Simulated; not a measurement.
**AlAs: second-harmonic generation and kin**

Aim: the second-order susceptibility of AlAs, which has no centre of inversion.

Program: an electronic-structure code. Level of theory: DFT, PBE, plane-wave PAW, default files, scalar-relativistic, independent-particle optical response without local fields. Results are calculated unless marked as measured.

### 1. Starting point

The structure is cubic, space group F-43m (No. 216). Conventional cell: a = 5.661 Å, b = 5.661 Å, c = 5.661 Å, α = 90.00°, β = 90.00°, γ = 90.00°. Nearest to As lie 4 Al at 2.45 Å. Al has 4 As at 2.45 Å nearest. Farther neighbours are not listed.

Coordinates:

```cif
data_structure
_symmetry_space_group_name_H-M 'P 1'
_symmetry_Int_Tables_number 1
_cell_length_a 4.0028
_cell_length_b 4.0028
_cell_length_c 4.0028
_cell_angle_alpha 60.000
_cell_angle_beta 60.000
_cell_angle_gamma 60.000
_cell_volume 45.35
loop_
_atom_site_label
_atom_site_type_symbol
_atom_site_fract_x
_atom_site_fract_y
_atom_site_fract_z
_atom_site_occupancy
As1 As 0.75000 0.75000 0.75000 1
Al2 Al 0.00000 0.00000 0.00000 1
```

### 2. Ground state and bands

The self-consistent density comes first; it also tells whether there is a gap, which decides the occupations and the need for a Drude term.

This step: DFT, PBE, plane-wave PAW, default files, scalar-relativistic, ground state.

The input, input.yaml:

```yaml
crystal:
  lattice:
    - [0.0, 2.8304, 2.8304]
    - [2.8304, 0.0, 2.8304]
    - [2.8304, 2.8304, 0.0]
  atoms:
    - { symbol: As, position: [0.75, 0.75, 0.75] }
    - { symbol: Al, position: [0.0, 0.0, 0.0] }
kpoints:
  mp_grid: { grid: [7, 7, 7] }
  band_path:
    path:
      - [[0.0, 0.0, 0.0], [0.5, 0.0, 0.5], [0.5, 0.25, 0.75], [0.375, 0.375, 0.75], [0.0, 0.0, 0.0], [0.5, 0.5, 0.5], [0.625, 0.25, 0.625], [0.5, 0.25, 0.75], [0.5, 0.5, 0.5], [0.375, 0.375, 0.75]]
      - [[0.625, 0.25, 0.625], [0.5, 0.0, 0.5]]
    npoints: 6
scf:
  occupations: { method: fermi_dirac, width: 0.05 }
  n_extra_bands: 6
hamiltonian:
  xc: pbe
  pseudopotentials: { kind: paw }
output:
  forces: true
  stress: true
  populations: true
  write_bands: true
  write_density: true
  write_potential: true
  elf: true
  volumetric_format: npy
```

The run is started by

```bash
> dft run input.yaml --threads 4 --pin off --max-ram 8192MiB --backend cpu --events-out ev --progress --plain --runs-dir out
```

Numbers of over 12 decimals in the logs are rounded to 6 here.

What it wrote:

```text
[...]
Crystal: 2 atoms, lattice volume = 45.350 Å³
Basis set: ecut = 420 eV, 893 PW (Γ), exchange–correlation on 54×54×54 points (8 copies of the dense FFT grid, shifted against one another)
Bands: 15, of which v1, the nominal top of the filled ones, is band 9 counted from 1 (8 counted from 0)
[...]
Space group: F-43m (ITA 216), of the structure as read, at distance tolerance 3.6e-5 Å
k-points: 20 of 343 (time reversal used)
[...]
preconditioner: auto → none  [insulator: Δε(μ)=1.530 eV  Ē_g=11.415 eV  σ=0.050 eV  W_gap=1.00  n_scr=14 (ndim 8)  ℏωp=15.6 eV  f_vac=0.006  D(μ)=0.00/eV (n_scr^D=0)  ε∞_Penn≈2.9]
[...]
SCF 1 converged in 6 iterations: F = -5394.598887 eV  dr2 = 7.71e-10
[...]
SCF converged after 6 iterations
Free energy (F): -5394.598887 eV
[...]
Fermi energy:    7.131431 eV
[...]
```

Run time: 0.74 s. Hardware: 4 threads of Intel Xeon Platinum 8375C at 2.90GHz (Ice Lake), shared host; peak memory 0.39 GiB; 2.3 s of CPU time.

This step gave:

| Item | Value |
| --- | --- |
| free energy | -5394.5989 eV |
| Fermi energy | 7.131 eV |
| gap by band count | 1.554 eV |
| electrons | 18 |
| symmetry operations | 24 |
| pressure | 2.589 GPa |
| volume | 45.35 Å³ |
| gap on the path | 1.444 eV |
| least direct gap on the path | 2.054 eV |

There is a gap, 1.44 eV on the path. The cell is left with a pressure of 2.6 GPa, as it stands unrelaxed at this level.

### 3. Spectrum

The spectrum is a sum over vertical transitions between filled and empty bands at the fixed density, so many empty bands are needed.

This step: DFT, PBE, plane-wave PAW, default files, scalar-relativistic, independent-particle optical response without local fields.

input.yaml, the sections that differ from step 2:

```yaml
kpoints:
  mp_grid: { grid: [7, 7, 7] }
scf:
  occupations: { method: fixed }
output:
  optics:
    e_range: [0, 22]
    de: 0.05
    sigma: 0.2
    nscf_kmesh: { grid: [12, 12, 12] }
    bands: { spectra_wanted_up_to: 22 }
# crystal, hamiltonian: as in step 2
```

What it wrote:

```text
[...]
Crystal: 2 atoms, lattice volume = 45.350 Å³
Basis set: ecut = 420 eV, 893 PW (Γ)
Bands: 13, of which v1, the nominal top of the filled ones, is band 9 counted from 1 (8 counted from 0)
Symmetry: 24 space group operations
[...]
k-points: 20 of 343 (time reversal used)
[...]
SCF iter   1: F=—  HF=-5394.599660 eV  |F-HF|=—  |Δ(HF+E_count)|=         —  Δρ=1.58e-3  dr2=2.09e-3  ethr=1.77e-3  ⟨swp⟩=4.8  Hψ=1340  notcnv=0  defer=34
[...]
SCF iter   7: F=-5394.598939 eV  HF=-5394.598939 eV  |F-HF|=9.09e-13  |Δ(HF+E_count)|=  7.07e-10  Δρ=1.62e-7  dr2=9.16e-12  ethr=1.00e-12  ⟨swp⟩=2.0  Hψ=1035  notcnv=0
SCF 1 converged in 7 iterations: F = -5394.598939 eV  dr2 = 9.16e-12
[...]
NSCF: frozen V_eff on 72 k-points
[...]
output.optics: what the bands over the 35 summed would add to eps1, eps2 and the energy-loss function is held between a lower and an upper bound (6 Lanczos steps). eps1, eps2 and their loss function (loss_summed_bands) are given on every row as the summed bands alone make them. Along an axis, on a row where the two bounds hold the loss function to about 1 % of the greater of itself and 0.5 % of |1/eps|, its cell (loss_completed) is given, with the completed eps1 and eps2 that it is formed of (a cell that is left empty reads nan in the table and null in the record). The two bounds hold it so along every axis on all 441 rows up to 22.000 eV. [rest of the remark cut]
SCF converged after 7 iterations
Free energy (F): -5394.598939 eV
[...]
Internal energy: -5394.598939 eV  (E = F + TS)
E sigma→0 (E₀):  -5394.598939 eV
Fermi energy:    6.368549 eV
[...]
--- Band table (eV; the first three rows and the last of 20) ---
  k-point 0: bands = [... 5 lower, -5.4950, 6.3685, 6.3685, 6.3685, 8.4224, 10.6710, 10.6710, 10.6710]
  k-point 1: bands = [... 5 lower, -5.2966, 4.6590, 6.1664, 6.1664, 9.2014, 11.0193, 11.0193, 11.2654]
  k-point 2: bands = [... 5 lower, -4.7638, 2.4867, 5.8069, 5.8069, 8.8799, 11.2936, 11.2936, 13.3445]
  k-point 19: bands = [... 5 lower, -3.5528, 1.2906, 2.9958, 4.0623, 9.8868, 11.9177, 12.7044, 13.1976]
```

The job ended after 6 s (4 threads; peak memory 0.67 GiB; 22 s of CPU time).

In the SCF lines HF is the Harris–Foulkes energy and dr2 the Hartree energy of the density residual, in eV; the loop may stop once dr2 is under the threshold and the program's other checks hold. Hψ counts applications of the Hamiltonian.

This step gave:

- electronic dielectric constant ε∞, mean over x, y and z (by symmetry where fewer were run): 9.878
- absorption onset, first axis (α over 10⁴ cm⁻¹, or the direct gap if that lies higher): 2.124 eV
- main peak of Im epsilon, first axis: 4.237 eV
- centre of weight of the strongest loss peak in the window: 16.23 eV
- photocurrent from vertical transitions in a film 500 nm thick on a perfect mirror (two passes), AM1.5G, no front reflection, all carriers collected: 11.80 mA/cm²
- least direct gap on the mesh: 2.054 eV
- bands summed: 35
- spectra valid up to: 32.19 eV
- program's estimate of the k-sum error in Im epsilon: 0.06 %
- electrons in the f-sum: 8.673

The Im ε, any direction has structure finer than the step of the table below, so its rows give means over 1 eV, whole bins alone (the curve runs from 0 to 22 eV). Peaks (eV: height): 4.2: 36.3.

Table of Im ε, any direction by photon energy; means over each step:

| photon energy (eV) | Im ε, any direction |
| --- | --- |
| 1 | 0 |
| 2 | 0.295 |
| 3 | 6.39 |
| 4 | 23.7 |
| 5 | 14.6 |
| 6 | 8.57 |
| 7 | 4.36 |
| 8 | 2.78 |
| 9 | 1.74 |
| 10 | 1.13 |
| 11 | 0.656 |
| 12 | 0.449 |
| 13 | 0.340 |
| 14 | 0.302 |
| 15 | 0.292 |
| 16 | 0.209 |
| 17 | 0.167 |
| 18 | 0.176 |
| 19 | 0.125 |
| 20 | 0.105 |
| 21 | 0.0902 |

### 4. Second-order susceptibility

Perturbation theory gives the static χ(2) as a third derivative of the energy, with local fields and without empty bands; it vanishes with a centre of inversion.

This step: DFT, PBE, plane-wave PAW, default files, scalar-relativistic, static second-order response by perturbation theory.

input.yaml, the sections that differ from step 3:

```yaml
dielectric:
  raman: true
# crystal, kpoints, scf, hamiltonian: as in step 3
# output: removed
```

What it wrote:

```text
[...]
Crystal: 2 atoms, lattice volume = 45.350 Å³
Basis set: ecut = 420 eV, 893 PW (Γ), exchange–correlation on 54×54×54 points (8 copies of the dense FFT grid, shifted against one another)
Bands: 13, of which v1, the nominal top of the filled ones, is band 9 counted from 1 (8 counted from 0)
[...]
k-points: 64 of 343 (irreducible under 4 space group operations, time reversal used)
[...]
SCF 1 converged in 7 iterations: F = -5394.598887 eV  dr2 = 1.41e-11
[...]
DFPT response loops at Γ: preconditioner auto → none (the input reference at scf.mixing.eps_inf says where Resta's filter doesn't serve); β = 0.50; Broyden in place of MSR1
[...]
Bands: 10, of which v1, the nominal top of the filled ones, is band 9 counted from 1 (8 counted from 0)
k-points: 60
[...]
SCF 1 converged in 6 iterations: F = -5394.601095 eV  dr2 = 9.05e-13
[...]
SCF converged after 7 iterations
Free energy (F): -5394.598887 eV
[...]
Fermi energy:    6.368572 eV
[...]
ε∞ (high-frequency dielectric tensor):
[...]
solved inside a basis spanned on kpoints, on 8×8×8 k-points transformed towards the longest dipole: ε∞ is read to err by 2.9e-2, Z* by 1.6e-2 e (field_mesh: kpoints solves on kpoints); Z* is corrected for what the basis lacks
[...]
```

Wall time 29 s (4 threads); peak memory 0.75 GiB; 1.8 min of CPU time.

This step gave:

```
largest chi(2) component at low energy : 70.90 pm/V
```

Static second-order susceptibility; symmetry ties some of these components together. Chi2, by row:

| component | χ(2) (pm/V) | d (pm/V) |
| --- | --- | --- |
| xyz | -70.9 | -35.45 |

### 5. Outcome

| Quantity | Value |
| --- | --- |
| gap on the path | 1.44 eV |
| least direct gap on the path | 2.05 eV |
| electronic dielectric constant ε∞, mean over x, y and z (by symmetry where fewer were run) (independent particles) | 9.88 |
| absorption onset, first axis (α over 10⁴ cm⁻¹, or the direct gap if that lies higher) | 2.12 eV |
| main peak of Im epsilon, first axis | 4.24 eV |
| centre of weight of the strongest loss peak in the window, first axis | 16.2 eV |
| photocurrent from vertical transitions in a film 500 nm thick on a perfect mirror (two passes), AM1.5G, no front reflection, all carriers collected | 11.8 mA/cm² |
| largest chi(2) component at low energy (second-order susceptibility) | 70.9 pm/V |

What this shows: The largest component at low energy is 70.9 pm/V. In the base spectrum excitons and phonon-assisted transitions are missing, and so are local fields; PBE gaps are as a rule too small, which pulls the onset down and ε∞ up. In the base run ε includes the program's bounded estimate of what the bands above those summed add.

[Logs are printed without paths, hosts, clocks, repeated set-up lines and the standing remarks that a program may print on its own settings, such as how far it seeks lower states.]

[Hosts, paths, dates, database ids (printed as entryN), source tags and the programs' standing remarks are cut or masked in the printed files.]
